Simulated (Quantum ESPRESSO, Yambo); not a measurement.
# Quasiparticle gap of SnS2 (Berndtite-2T) in Yambo, part 2 of 3

Wanted: ground state, empty states, screening and self-energy for SnS2 (Berndtite-2T).

Quantum ESPRESSO 7.5 and Yambo 5.3.0; PBE and many-body steps on it, plane waves. Known limits of the many-body steps: not at the basis limit; no spin-orbit coupling.

So far. Step 2 (Ground state): The gap is indirect, with the least direct gap 0.49 eV higher. Step 3 (Bands along the symmetry lines): The gap is 1.418 eV, −0.043 eV from the run before at this level.

The database entry behind the starting cell differs from later determinations by our own check (c about 0.5 % short), so it need not match the best structure at ambient conditions.

## 4. Empty states on the mesh, 6×6×4 mesh, 88 bands

Level of this step: DFT, PBE, plane waves, norm-conserving pseudopotentials (Quantum ESPRESSO).

The sums over transitions need many empty states on a uniform mesh; this step solves for them.

Contents of pw.in:

```
&control
  calculation = 'nscf'
  prefix = 'x'
  outdir = 'o'
  pseudo_dir = 'pseudo'
/
&system
  ibrav = 0
  nat = 3
  ntyp = 2
  ecutwfc = 84.0
  nbnd = 88
  force_symmorphic = .true.
/
&electrons
  conv_thr = 1e-9
  electron_maxstep = 80
  diago_full_acc = .true.
  diago_thr_init = 5e-6
/
ATOMIC_SPECIES
  Sn 118.71 Sn.upf
  S 32.06 S.upf
CELL_PARAMETERS angstrom
  3.6390000000 -0.0000000000 0.0000000000
  -1.8195000000 3.1514664444 0.0000000000
  0.0000000000 0.0000000000 5.8680000000
ATOMIC_POSITIONS crystal
  Sn 0.0000000000 0.0000000000 0.0000000000
  S 0.3333333333 0.6666666667 0.2500000000
  S 0.6666666667 0.3333333333 0.7500000000
K_POINTS automatic
  6 6 4 0 0 0
```

The run is started by

```bash
OMP_NUM_THREADS=1 mpirun -n 4 pw.x -nk 4 -in pw.in > pw.out
```

The log of the run:

```text
[banner, memory and clock lines left out]
Program PWSCF v.7.5 starts

     Atomic positions and unit cell read from directory:
     o/x.save/

     Message from routine setup:
     using ibrav=0 with symmetry is DISCOURAGED, use correct ibrav instead

     G-vector sticks info

     bravais-lattice index     =            0
     lattice parameter (alat)  =       6.8767  a.u.
     unit-cell volume          =     454.1313 (a.u.)^3
     number of atoms/cell      =            3
     number of atomic types    =            2
     number of electrons       =        34.00
     number of Kohn-Sham states=           88
     kinetic-energy cutoff     =      84.0000  Ry
     charge density cutoff     =     336.0000  Ry
     Exchange-correlation= PBE
                           (   1   4   3   4   0   0   0)

     celldm(1)=   6.876713  celldm(2)=   0.000000  celldm(3)=   0.000000
     celldm(4)=   0.000000  celldm(5)=   0.000000  celldm(6)=   0.000000

     crystal axes: (cart. coord. in units of alat)
               a(1) = (   1.000000  -0.000000   0.000000 )
               a(2) = (  -0.500000   0.866025   0.000000 )
               a(3) = (   0.000000   0.000000   1.612531 )

     reciprocal axes: (cart. coord. in units 2 pi/alat)
               b(1) = (  1.000000  0.577350 -0.000000 )
               b(2) = (  0.000000  1.154701 -0.000000 )
               b(3) = ( -0.000000 -0.000000  0.620143 )
     Pseudo is Norm-conserving + core correction, Zval = 22.0
     Generated using ONCVPSP code by D. R. Hamann
     Using radial grid of 1628 points,  6 beta functions with:
     Pseudo is Norm-conserving + core correction, Zval =  6.0
     Generated using ONCVPSP code by D. R. Hamann
     Using radial grid of 1146 points,  6 beta functions with:
     Sn               22.00   118.71000     Sn( 1.00)
     S                 6.00    32.06000     S ( 1.00)

     12 Sym. Ops., with inversion, found

   Cartesian axes

     site n.     atom                  positions (alat units)
         1        Sn     tau(   1) = (   0.0000000   0.0000000   0.0000000  )
         2        S      tau(   2) = (  -0.0000000   0.5773503   0.4031327  )
         3        S      tau(   3) = (   0.5000000   0.2886751   1.2093982  )

     number of k points=    24
                       cart. coord. in units 2pi/alat
        k(    1) = (   0.0000000   0.0000000   0.0000000), wk =   0.0138889
        k(    2) = (   0.0000000   0.0000000   0.1550358), wk =   0.0277778
        k(    3) = (   0.0000000   0.0000000  -0.3100716), wk =   0.0138889
[...]
[... 12 further rows ...]
        k(   23) = (   0.0000000   0.3849002  -0.1550358), wk =   0.0833333
        k(   24) = (  -0.1666667   0.4811252  -0.1550358), wk =   0.1666667

     Dense  grid:    47183 G-vectors     FFT dimensions: (  45,  45,  72)

     The potential is recalculated from file :
     o/x.save/charge-density

     Starting wfcs are   21 randomized atomic wfcs +   67 random wfcs

     Band Structure Calculation

     End of band structure calculation

          k = 0.0000 0.0000 0.0000 (  5871 PWs)   bands (ev):

  -121.3886 -77.1682 -77.1682 -77.1628 -13.4125 -13.4125 -13.3696 -13.3415
   -13.3415  -6.3032  -4.2119   1.9085   6.9238   6.9238   7.1953   7.1953
     7.5815   9.5483  11.2364  13.0167  13.0167  16.4765  17.0501  17.0501
[...]
k = 0.0000 0.0000 0.1550 (  5864 PWs)   bands (ev):

[...]
k = 0.0000 0.0000-0.3101 (  5900 PWs)   bands (ev):

[...]
52.2353  52.3344  52.3344  54.1516  54.1516  54.4842  55.1352  55.9137
    57.9560  57.9560  58.1651  58.2354  58.6284  58.6284  59.5444  59.5444

          k = 0.0000 0.1925 0.0000 (  5881 PWs)   bands (ev):

     [... further k-points ...]

     highest occupied, lowest unoccupied level (ev):     7.5815    9.0421

     XML data file, pseudopotentials, collected wavefunctions
```

The job ended after 28 s (4 MPI ranks of Arm Neoverse V1, shared host; peak memory 0.41 GiB; 1.9 min of CPU time).

Numbers from this step:

- gap: 1.461 eV
- k of the valence top: 0, 0, 0
- k of the conduction bottom: 0, -0.5, 0.25
- least direct gap: 1.946 eV
- k points computed: 24
- lowest point of the top converged band, above the valence top: 51.8592 eV

On this mesh the gap is 1.461 eV.

## 5. Conversion and set-up

This step: Yambo 5.3.0; conversion and set-up on PBE, plane waves, norm-conserving pseudopotentials.

The states are converted to the many-body program's format and the q mesh is built.

The run is started by

```bash
(cd o/x.save; p2y > p2y.log; mv SAVE ../..); yambo > setup.log
```

The log of the run:

```text
 Yambo, version 5.3.0

 [02] CORE Variables Setup
 =========================

  [02.01] Unit cells
  ==================

  Cell kind             :  HCP
  Atoms in the cell     :  Sn  S
  number of Sn atoms    :  1
  number of S  atoms    :  2

  List of atomic masses
  Mass of Sn    :  118.7100
  Mass of S     :  32.06000

  List of atomic coordinates    : [cc]
  Sn1       :  0.000000  0.000000  0.000000  order 1
  S1       : -0.34384E-09   3.9703       2.7722      order 2
  S2       :  3.438357  1.985136  8.316685  order 3

  Alat factors          :   6.87671   5.95541  11.08891 [a.u.]
  Direct lattice volume :  454.1313 [a.u.]
  Direct lattice vectors:  A[ 1 ]  A[ 2 ]  A[ 3 ]
   A[ 1 ]:  1.000000 -0.000000  0.000000  [iru]
   6.876713 -0.000000  0.000000  [cc]
   A[ 2 ]: -0.500000  1.000000  0.000000  [iru]
  -3.438357  5.955408  0.000000  [cc]
   A[ 3 ]:  0.000000  0.000000  1.000000  [iru]
    0.00000   0.00000  11.08891  [cc]

  Recip. lattice volume :  0.546208 [a.u.]
  Recip. lattice vectors:  B[ 1 ]  B[ 2 ]  B[ 3 ]
   B[ 1 ]:  1.000000  0.500000  0.000000  [iku]
   0.913690  0.527519 -0.000000  [cc]
   B[ 2 ]:  0.000000  1.000000  0.000000  [iku]
   0.000000  1.055039 -0.000000  [cc]
   B[ 3 ]:  0.000000  0.000000  1.000000  [iku]
  -0.000000 -0.000000  0.566619  [cc]

  [02.02] Symmetries
  ==================

  Inversion symmetry    : yes
  Spatial inversion     : yes
  Inversion index       :   7
  K-space Time-reversal : no
  Magnetic symmetries   : no
  Group table correct   : yes
  Symmetries units      :  [cc]

   [S  1]:   1.0000       0.0000       0.0000     -0.73523E-16   1.0000       0.0000       0.0000       0.0000       1.0000
   [S  2]:   1.0000       0.0000       0.0000     -0.22266E-15  -1.0000       0.0000       0.0000       0.0000      -1.0000
   [S  3]: -0.500000  0.866025  0.000000 -0.866025 -0.500000  0.000000  0.000000  0.000000  1.000000
[...]
[S 11]:  0.500000  0.866025  0.000000  0.866025 -0.500000  0.000000  0.000000  0.000000  1.000000
   [S 12]:  0.500000 -0.866025  0.000000 -0.866025 -0.500000  0.000000  0.000000  0.000000  1.000000

  [02.03] Reciprocal space
  ========================

  nG shells         :  2174
  nG charge         :   47183
  nG WFs            :   7293
  nC WFs            :   5934
  G-vecs. in first 80 shells:  [ Number ]
     1    3    9   11   23   35   37   43   55
    67   73   85   97   99  111  123  135  147
   159  161  185  197  221  233  245  251  263
[...]
941   965   977   989  1001  1013  1015  1039
  ...
  Shell energy in first 80 shells:  [ mHa ]
[...]
9546.96      9674.89      9803.64      10092.1      10273.8      10349.6      10574.5      10691.8      10735.0
    10788.0      10830.4      11216.6      11248.4      11473.3      11687.6      11761.8      11848.1      11943.5
[...]
K [14]         [rlu]:  0.166667  0.166667  0.250000
         WF components:   5892
  [... 9 further k-points ...]
  K [24]         [rlu]: -0.166667  0.500000 -0.250000
         WF components:   5917

  [02.05] Energies & Occupations
  ==============================

  [X] === General ===
  [X] Electronic Temperature                        :  0.000000  0.000000 [eV K]
  [X] Bosonic    Temperature                        :  0.000000  0.000000 [eV K]
  [X] Finite Temperature mode                       : no
  [X] El. density                                   :  0.50524E+24 [cm-3]
  [X] Fermi Level                                   :  7.581525 [eV]

  [X] === Gaps and Widths ===
  [X] Conduction Band Min                           :  1.460546 [eV]
  [X] Valence Band Max                              :  0.000000 [eV]
  [X] Filled Bands                                  :  17
  [X] Empty Bands                                   :   18   88
  [X] Direct Gap                                    :  1.945997 [eV]
  [X] Direct Gap localized at k                     :  11
  [X] Indirect Gap                                  :  1.460546 [eV]
  [X] Indirect Gap between kpts                     :   1  11
  [X] Last valence band width                       :  1.432691 [eV]
  [X] 1st conduction band width                     :  1.663301 [eV]

  E @ K [ 1]:  [eV]
  -128.9701  -84.7497  -84.7497  -84.7443  -20.9940  -20.9940  -20.9511  -20.9231
[...]
occ @ K [ 1]
[...]
E @ K [ 2]:  [eV]
[...]
occ @ K [ 2]
[...]
E @ K [ 3]:  [eV]
[...]
occ @ K [ 3]
[...]
E @ K [ 8]:  [eV]
[...]
occ @ K [ 8]
[...]
E @ K [ 9]:  [eV]
[...]
occ @ K [ 9]
[...]
E @ K [10]:  [eV]
[...]
occ @ K [10]
[...]
E @ K [11]:  [eV]
[...]
occ @ K [11]
[...]
E @ K [12]:  [eV]
[...]
occ @ K [12]
[...]
E @ K [13]:  [eV]
[...]
occ @ K [13]
[...]
E @ K [14]:  [eV]
[...]
occ @ K [14]
[...]
[... 9 further k-points ...]
  E @ K [24]:  [eV]
[...]
occ @ K [24]
[...]
0.000000  0.000000  0.000000  0.000000  0.000000  0.000000  0.000000  0.000000
   0.000000  0.000000  0.000000  0.000000  0.000000  0.000000  0.000000  0.000000

 [03] Transferred momenta grid and indexing
 ==========================================

 IBZ Q-points                                      :  24
 BZ  Q-points                                      :  144

 K/Q-points units:
 rlu = crystal or reduced units; cc = cartesian coordinates; iku = interal k-units

 Q [ 1]         [rlu]:  0.000000  0.000000  0.000000
 Q [ 2]         [rlu]:  0.000000  0.000000  0.250000
 Q [ 3]         [rlu]:  0.000000  0.000000 -0.500000
[...]
Q [ 8]         [rlu]: -0.28299E-16  0.33333      0.25000
 Q [ 9]         [rlu]: -0.28299E-16  0.33333     -0.50000
 Q [10]         [rlu]:  0.42449E-16 -0.50000       0.0000
     [... 12 further rows ...]
 Q [23]         [rlu]: -0.28299E-16  0.33333     -0.25000
 Q [24]         [rlu]: -0.166667  0.500000 -0.250000

  [03.01] X indexes
  =================

   [03.01.01] Sigma indexes
   ========================

 [06] Game Over & Game summary
```

[end of part 2 of 3]

[Paths, hosts, dates, memory and timing lines, banners, echoed tables and standing remarks are left out of the program output.]

[Logs are printed without paths, hosts, clocks, repeated set-up lines and the standing remarks that a program may print on its own settings, such as how far it seeks lower states.]

[Runs of the session that timed out or met a known fault of the program may be left out.]

[Hosts, paths, dates, database ids (printed as entryN), source tags and the programs' standing remarks are cut or masked in the printed files.]
